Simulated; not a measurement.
# Charge state 0 of Ti_C in C (Fd-3m)

Aim: the structure, spin and electronic states of Ti_C in C (Fd-3m) with charge 0. The model is a cell of 128 host atoms with 1 C taken out and 1 Ti put in.

Program: an electronic-structure code. Level of theory: plane-wave PAW DFT, PBEsol; relaxation and single points of a defect supercell. Results are calculated unless marked as measured.

## Step 1: The structure

The cell holds 128 atoms: 127 C and 1 Ti. Cell: a = 10.052 Å, b = 10.052 Å, c = 10.052 Å, α = 60.0°, β = 60.0°, γ = 60.0°. It derives from C (space group Fd-3m). Nearest the centre at fractional (0.500, 0.500, 0.500): Ti85 at 0.00 Å, C86 at 1.54 Å, C54 at 1.54 Å, C78 at 1.54 Å, C84 at 1.54 Å, C53 at 2.51 Å, C55 at 2.51 Å, C83 at 2.51 Å.

Screening for the image-charge correction: ε∞ = 5.87, ε0 = 5.87, from a response run on this crystal (DFPT, PBEsol) at that run's own cell.

The cell's shortest repeat is 10.1 Å.

## Step 2: Geometry, PBEsol

Random displacements of about 0.05 Å break the site symmetry at the start, so that the relaxation can reach a distorted minimum if there is one. Forces are taken at one point at (¼, ¼, ¼).

Input file q0.relax/input.yaml:

```yaml
crystal:
  lattice:
    - [0.0, 1.77688093, 1.77688093]
    - [1.77688093, 0.0, 1.77688093]
    - [1.77688093, 1.77688093, 0.0]
  atoms:
    - { symbol: C, position: [0.0, 0.0, 0.0] }
    - { symbol: C, position: [0.25, 0.25, 0.25] }
  supercell: [4, 4, 4]
  defects: [{ substitution: { at: 84, symbol: Ti } }]
basis:
  ecutwfc: 420
  xc_grid: 2
hamiltonian:
  xc: pbesol
  pseudopotentials: { kind: paw, paw: { folder: soft_1 }, xc_functional: pbe }
kpoints:
  mp_grid: { grid: [1, 1, 1], shift: [0.25, 0.25, 0.25] }
scf:
  occupations: { method: fixed }
  max_iter: 100
output:
  forces: true
  charged_corrections: { epsilon: 5.87, static_epsilon: 5.87 }
relax:
  f_tol: 0.02
  max_steps: 80
  random_displacement: { amplitude: 0.05, seed: 9486 }
checkpoint:
  write: "../q0.relax.run"
  compress: false
  write_wavefunctions: true
  write_every: 100000
```

Command:

```sh
dft run input.yaml --threads 4 --pin off --max-ram 7536MiB --backend cpu --events-out ev --progress --plain --runs-dir out
```

Numbers of over 12 decimals in the logs are rounded to 6 here.

The log of the run:

```text
[... repeated set-up lines and file paths are left out, and long positions are rounded to six places ...]
Engine: dft, aarch64-unknown-linux-gnu
Pseudopotentials: kind: paw
Pseudopotential: C, paw, valence charge 4, recommended cutoff 420 eV (normal), soft_1/C.paw
Pseudopotential: Ti, paw, valence charge 12, recommended cutoff 420 eV (normal), soft_1/Ti.paw
Functional definition: PBEsol
  exchange = pbesol_x
  correlation = pbesol_c
Crystal: 128 atoms, lattice volume = 718.100 Å³
Basis set: ecut = 420 eV, 14163 PW (Γ), exchange–correlation on 144×144×144 points (8 copies of the dense FFT grid, shifted against one another)
Bands: 388, of which v1, the nominal top of the filled ones, is band 260 counted from 1 (259 counted from 0)
Symmetry: 1 space group operations
k-points: 1
Non-local potential: C, projectors of the file, l = 0: 2, l = 1: 2, l = 2: 1
Non-local potential: Ti, projectors of the file, l = 0: 3, l = 1: 2, l = 2: 3, l = 3: 1
PAW form: soft (Blöchl's): semilocal exchange-correlation on the pseudo side does not see the compensation charge
PAW frozen core: C, regenerated for the run's functional, and the local potential with it (the file was generated under x = pbe(κ = 0.804, μ = 0.219515), c = pbe(β = 0.066725))
PAW frozen core: Ti, regenerated for the run's functional, and the local potential with it (the file was generated under x = pbe(κ = 0.804, μ = 0.219515), c = pbe(β = 0.066725))
PAW one-centre angular grid: C, 110 points (default); XC on 64 Gauss nodes
PAW one-centre angular grid: Ti, 590 points (default); XC on 64 Gauss nodes
Initial density: superposition of atomic densities (chi_scale 0.1, normalization cell, long waves kept (reshape's long-wave potential 0.29 eV rms))
Initial wavefunctions: pseudopotential atomic-orbital guess
Functional: x = pbesol(κ = 0.804, μ = 0.123457), c = pbesol(β = 0.046)
SCF iter   1: F=—  HF=-33838.618858 eV  |F-HF|=—  |Δ(HF+E_count)|=         —  Δρ=1.78e-1  dr2=3.71e2  ethr=3.10e-3  ⟨swp⟩=4.0  Hψ=1306  notcnv=0  defer=126
preconditioner: auto → Resta (q_TF=auto, 2.585 Å⁻¹)  ε∞=4.4  [insulator: Δε(μ)=0.367 eV  Ē_g=16.971 eV  n_scr=180 (ndim 8)  ℏωp=31.4 eV  f_vac=0.000  ε∞_Penn≈4.4]
SCF iter   2: F=—  HF=-33792.959975 eV  |F-HF|=—  |Δ(HF+E_count)|=    4.57e1  Δρ=1.03e-1  dr2=7.01e1  ethr=3.10e-3  ⟨swp⟩=4.0  Hψ=941  notcnv=0  defer=123
SCF iter   3: F=—  HF=-33774.837251 eV  |F-HF|=—  |Δ(HF+E_count)|=    1.81e1  Δρ=5.18e-2  dr2=1.42e1  ethr=3.10e-3  ⟨swp⟩=4.0  Hψ=667  notcnv=0  defer=121
SCF iter   4: F=—  HF=-33770.508197 eV  |F-HF|=—  |Δ(HF+E_count)|=    4.33e0  Δρ=1.87e-2  dr2=3.68e0  ethr=2.73e-3  ⟨swp⟩=2.0  Hψ=658  notcnv=0  defer=126
SCF iter   5: F=—  HF=-33769.853611 eV  |F-HF|=—  |Δ(HF+E_count)|=   6.55e-1  Δρ=4.37e-3  dr2=1.66e-1  ethr=7.09e-4  ⟨swp⟩=3.0  Hψ=660  notcnv=0  defer=126
SCF iter   6: F=—  HF=-33769.820394 eV  |F-HF|=—  |Δ(HF+E_count)|=   3.32e-2  Δρ=1.75e-3  dr2=3.89e-2  ethr=3.18e-5  ⟨swp⟩=4.0  Hψ=541  notcnv=0  defer=126
SCF iter   7: F=—  HF=-33769.816426 eV  |F-HF|=—  |Δ(HF+E_count)|=   3.97e-3  Δρ=6.99e-4  dr2=4.42e-3  ethr=7.48e-6  ⟨swp⟩=4.0  Hψ=533  notcnv=0  defer=126
SCF iter   8: F=—  HF=-33769.814713 eV  |F-HF|=—  |Δ(HF+E_count)|=   1.71e-3  Δρ=1.09e-4  dr2=9.92e-5  ethr=8.50e-7  ⟨swp⟩=3.0  Hψ=654  notcnv=0  defer=126
SCF iter   9: F=-33769.814685 eV  HF=-33769.814691 eV  |F-HF|=6.49e-6  |Δ(HF+E_count)|=   2.15e-5  Δρ=2.22e-5  dr2=7.52e-6  ethr=1.92e-9  ⟨swp⟩=3.0  Hψ=1162  notcnv=0
SCF 1 converged in 9 iterations: F = -33769.814685 eV  dr2 = 7.52e-6
  greatest PAW one-centre occupation: 0.999 electrons in one spin orbital (limit 2), on the Ti atom at site 84 (counted from 0), in its partial waves of l = 1
relax step   1: F+E_penalty+E_count = -33769.81468471 eV  Δ(F+E_penalty+E_count) = +0.000e0 eV  max|allowed force component| = 1.411e1 eV/Å  Δτ_max = 0.0000 Å  (9 SCF iters, dr2 threshold 1.00e-5 eV, accepted)
[... the SCF cycles and remarks between the steps are left out from here to the last step ...]
relax step   2: F+E_penalty+E_count = -33783.88582320 eV  Δ(F+E_penalty+E_count) = -1.407e1 eV  max|allowed force component| = 6.658e0 eV/Å  Δτ_max = 0.1698 Å  (6 SCF iters, dr2 threshold 1.00e-4 eV, accepted)
relax step   3: F+E_penalty+E_count = -33787.74438574 eV  Δ(F+E_penalty+E_count) = -3.859e0 eV  max|allowed force component| = 9.273e-1 eV/Å  Δτ_max = 0.1410 Å  (6 SCF iters, dr2 threshold 1.00e-4 eV, accepted)
relax step   4: F+E_penalty+E_count = -33787.47334583 eV  Δ(F+E_penalty+E_count) = +2.710e-1 eV  max|allowed force component| = 2.384e0 eV/Å  Δτ_max = 0.2000 Å  (6 SCF iters, dr2 threshold 5.37e-5 eV, rejected (line search))
relax step   5: F+E_penalty+E_count = -33787.84235023 eV  Δ(F+E_penalty+E_count) = -9.796e-2 eV  max|allowed force component| = 2.607e-1 eV/Å  Δτ_max = 0.1000 Å  (7 SCF iters, accepted)
relax step   6: F+E_penalty+E_count = -33787.87010260 eV  Δ(F+E_penalty+E_count) = -2.775e-2 eV  max|allowed force component| = 4.009e-1 eV/Å  Δτ_max = 0.0958 Å  (6 SCF iters, dr2 threshold 4.25e-6 eV, accepted)
relax step   7: F+E_penalty+E_count = -33787.91375475 eV  Δ(F+E_penalty+E_count) = -4.365e-2 eV  max|allowed force component| = 9.540e-1 eV/Å  Δτ_max = 0.1457 Å  (6 SCF iters, dr2 threshold 1.27e-5 eV, accepted)
relax step   8: F+E_penalty+E_count = -33787.95468900 eV  Δ(F+E_penalty+E_count) = -4.093e-2 eV  max|allowed force component| = 1.432e0 eV/Å  Δτ_max = 0.2000 Å  (6 SCF iters, dr2 threshold 1.00e-4 eV, accepted)
relax step   9: F+E_penalty+E_count = -33788.03703614 eV  Δ(F+E_penalty+E_count) = -8.235e-2 eV  max|allowed force component| = 5.361e-1 eV/Å  Δτ_max = 0.1376 Å  (6 SCF iters, dr2 threshold 1.00e-4 eV, accepted)
relax step  10: F+E_penalty+E_count = -33788.07116931 eV  Δ(F+E_penalty+E_count) = -3.413e-2 eV  max|allowed force component| = 9.238e-2 eV/Å  Δτ_max = 0.0447 Å  (5 SCF iters, dr2 threshold 4.03e-5 eV, accepted)
relax step  11: F+E_penalty+E_count = -33788.07254103 eV  Δ(F+E_penalty+E_count) = -1.372e-3 eV  max|allowed force component| = 3.083e-2 eV/Å  Δτ_max = 0.0057 Å  (5 SCF iters, dr2 threshold 5.33e-7 eV, accepted)
SCF iter   1: F=—  HF=-33788.073399 eV  |F-HF|=—  |Δ(HF+E_count)|=         —  Δρ=1.41e-4  dr2=8.87e-5  ethr=2.08e-7  ⟨swp⟩=4.0  Hψ=731  notcnv=0  defer=126
SCF iter   2: F=—  HF=-33788.072670 eV  |F-HF|=—  |Δ(HF+E_count)|=   7.28e-4  Δρ=6.74e-5  dr2=1.70e-5  ethr=1.71e-8  ⟨swp⟩=2.0  Hψ=655  notcnv=0  defer=120
SCF iter   3: F=—  HF=-33788.072666 eV  |F-HF|=—  |Δ(HF+E_count)|=   4.33e-6  Δρ=2.88e-5  dr2=7.18e-6  ethr=3.26e-9  ⟨swp⟩=3.0  Hψ=531  notcnv=0  defer=120
SCF iter   4: F=—  HF=-33788.072664 eV  |F-HF|=—  |Δ(HF+E_count)|=   1.33e-6  Δρ=5.43e-6  dr2=1.04e-7  ethr=1.38e-9  ⟨swp⟩=3.0  Hψ=531  notcnv=0  defer=120
SCF iter   5: F=-33788.072664 eV  HF=-33788.072664 eV  |F-HF|=1.82e-10  |Δ(HF+E_count)|=   9.37e-9  Δρ=1.16e-6  dr2=4.93e-9  ethr=1.92e-11  ⟨swp⟩=4.0  Hψ=915  notcnv=0
SCF 12 converged in 5 iterations: F = -33788.072664 eV  dr2 = 4.93e-9
relax step  12: F+E_penalty+E_count = -33788.07266447 eV  Δ(F+E_penalty+E_count) = -1.234e-4 eV  max|allowed force component| = 4.396e-3 eV/Å  Δτ_max = 0.0011 Å  (5 SCF iters, accepted)
NSCF: frozen V_eff on 1 k-points
the band table was solved once a step of the walk had ended and its energy, with any forces and stress, was formed, with the checks that follow a solve (1777 applications of the Hamiltonian). They found nothing against the state; [...]
SCF converged after 5 iterations
Free energy (F): -33788.072664 eV
Harris-Foulkes:  -33788.072664 eV  (|F-HF|=1.82e-10)
Internal energy: -33788.072664 eV  (E = F + TS)
E sigma→0 (E₀):  -33788.072664 eV
Fermi energy:    13.966136 eV
--- Per-component energies (eV) ---
  E_band       = 2238.615570
  E_kinetic    = 11781.627898
  E_local      = -7909.045641  (includes V_loc(G=0)·N_el)
  E_nonlocal   = 2989.904996
  E_hartree    = 2094.042139
  E_xc         = -6157.317694
  E_vxc        = -7631.671855  (∫ρ·V_xc dr)
  E_paw        = -13229.656666  (= ΣΔE_a)
  E_vpaw       = -1180.286267  (= ΣTr[D̂ρ^β])
  E_aug_tail   = 0.002509  (compensation charges beyond the density's cutoff)
  E_ewald      = -23360.449352
  E_core_change = 2.819146  (= ΣΔE_core)
  E_smearing   = -0.000000  (= −TS)
  E_closure    = -0.000000  (closes the sum)
  Σ components = -33788.072664   (vs F -33788.072664, Δ=0.00e0)
--- Forces (eV/Å), atoms counted from 1 ---
  atom   1  C      0.00085300    -0.00118417    -0.00130193
  atom   2  C      0.00029720    -0.00022166     0.00006447
  [... 50 atoms left out ...]
  atom  53  C      0.00016249     0.00264068     0.00212756
  atom  54  C     -0.00289424    -0.00158091    -0.00320601
  atom  55  C      0.00047438     0.00054466    -0.00053489
  [... 5 atoms left out ...]
  atom  61  C      0.00038379    -0.00013176     0.00143012
  [... 16 atoms left out ...]
  atom  78  C     -0.00374187    -0.00287258    -0.00194420
  atom  79  C      0.00160593    -0.00051789     0.00029171
  [... 4 atoms left out ...]
  atom  84  C     -0.00356750     0.00034596    -0.00234190
  atom  85  Ti     0.00206521    -0.00094210    -0.00058745
  atom  86  C     -0.00439581    -0.00136755    -0.00236133
  atom  87  C      0.00183973     0.00206605     0.00019867
  [... 41 atoms left out ...]
  max |Σ_I F_I| component: 1.35e-5 eV/Å
--- Band table (eV) ---
  k-point 0: bands = ["-40.5104", "-17.3674", "-17.3672", "-17.3424", [... 380 left out ...] "24.5575", "24.5936", "24.5937", "24.6749"]
--- Relaxed structure (12 steps of the walk, 11 accepted, 0 SCFs on fresh bases) ---
  F+E_penalty+E_count = -33788.07266447 eV   max|allowed force component| = 4.396e-3 eV/Å
  atoms:
    - { symbol: C, position: [0.000157, 0.000124, 0.000285] }
    - { symbol: C, position: [0.062695, 0.062667, 0.062827] }
    [... 50 atoms left out ...]
    - { symbol: C, position: [0.241943, 0.503350, 0.503504] }
    - { symbol: C, position: [0.272286, 0.580612, 0.580764] }
    - { symbol: C, position: [0.242722, 0.501627, 0.756634] }
    [... 5 atoms left out ...]
    - { symbol: C, position: [0.242718, 0.756478, 0.501785] }
    [... 16 atoms left out ...]
    - { symbol: C, position: [0.580638, 0.272248, 0.580778] }
    - { symbol: C, position: [0.501656, 0.242686, 0.756643] }
    [... 4 atoms left out ...]
    - { symbol: C, position: [0.580635, 0.580618, 0.272405] }
    - { symbol: Ti, position: [0.479918, 0.479875, 0.480035] }
    - { symbol: C, position: [0.563886, 0.563865, 0.564023] }
    - { symbol: C, position: [0.499767, 0.499739, 0.749043] }
    [... 41 atoms left out ...]
```

It took 2.5 min on 4 threads of Arm Neoverse V2, shared host; peak memory 1.9 GiB; 9.5 min of CPU time.

Step by step:

```csv
step,energy less that of the first step (eV),largest force component (eV/Å)
1,0.0000,14.1073
2,-14.0711,6.6585
3,-17.9297,0.9273
4,-17.6587,2.3842
5,-18.0277,0.2607
6,-18.0554,0.4009
7,-18.0991,0.9540
8,-18.1400,1.4316
9,-18.2224,0.5361
10,-18.2565,0.0924
11,-18.2579,0.0308
12,-18.2580,0.0044
```

Relaxation step 4 was tried and not accepted.

The atoms that moved most (Å, from the sites as typed, ahead of the random displacement):

```csv
atom,dx,dy,dz,length
Ti85,-0.285,-0.284,-0.284,0.493
C84,-0.156,-0.156,0.259,0.340
C78,-0.156,0.259,-0.156,0.340
C54,0.259,-0.156,-0.156,0.340
C79,-0.004,0.059,-0.039,0.071
C91,-0.004,-0.039,0.059,0.071
C109,-0.039,0.059,-0.004,0.071
C61,0.059,-0.039,-0.004,0.071
```

The largest force component ends at 0.0044 eV/Å, within the tolerance of 0.02 eV/Å. The energy fell by 18.26 eV, counted from the randomly displaced start.

Neighbours of Ti85 at the end:

```csv
atom,distance (Å)
C78,1.790
C84,1.790
C54,1.790
C86,2.068
C83,2.182
C77,2.182
C53,2.182
C76,2.523
C46,2.523
C52,2.523
```

(Part 1 of 2 ends here.)

[Logs are printed without paths, hosts, clocks, repeated set-up lines and the standing remarks that a program may print on its own settings, such as how far it seeks lower states.]

[Hosts, paths, dates, database ids (printed as entryN), source tags and the programs' standing remarks are cut or masked in the printed files.]

[A defect's name tells the site on which it was built; relaxed atoms can leave that site.]

[For some hosts the program warned that the k-mesh of the response run may be too coarse for force constants and the static dielectric constant; such warnings are not shown here.]
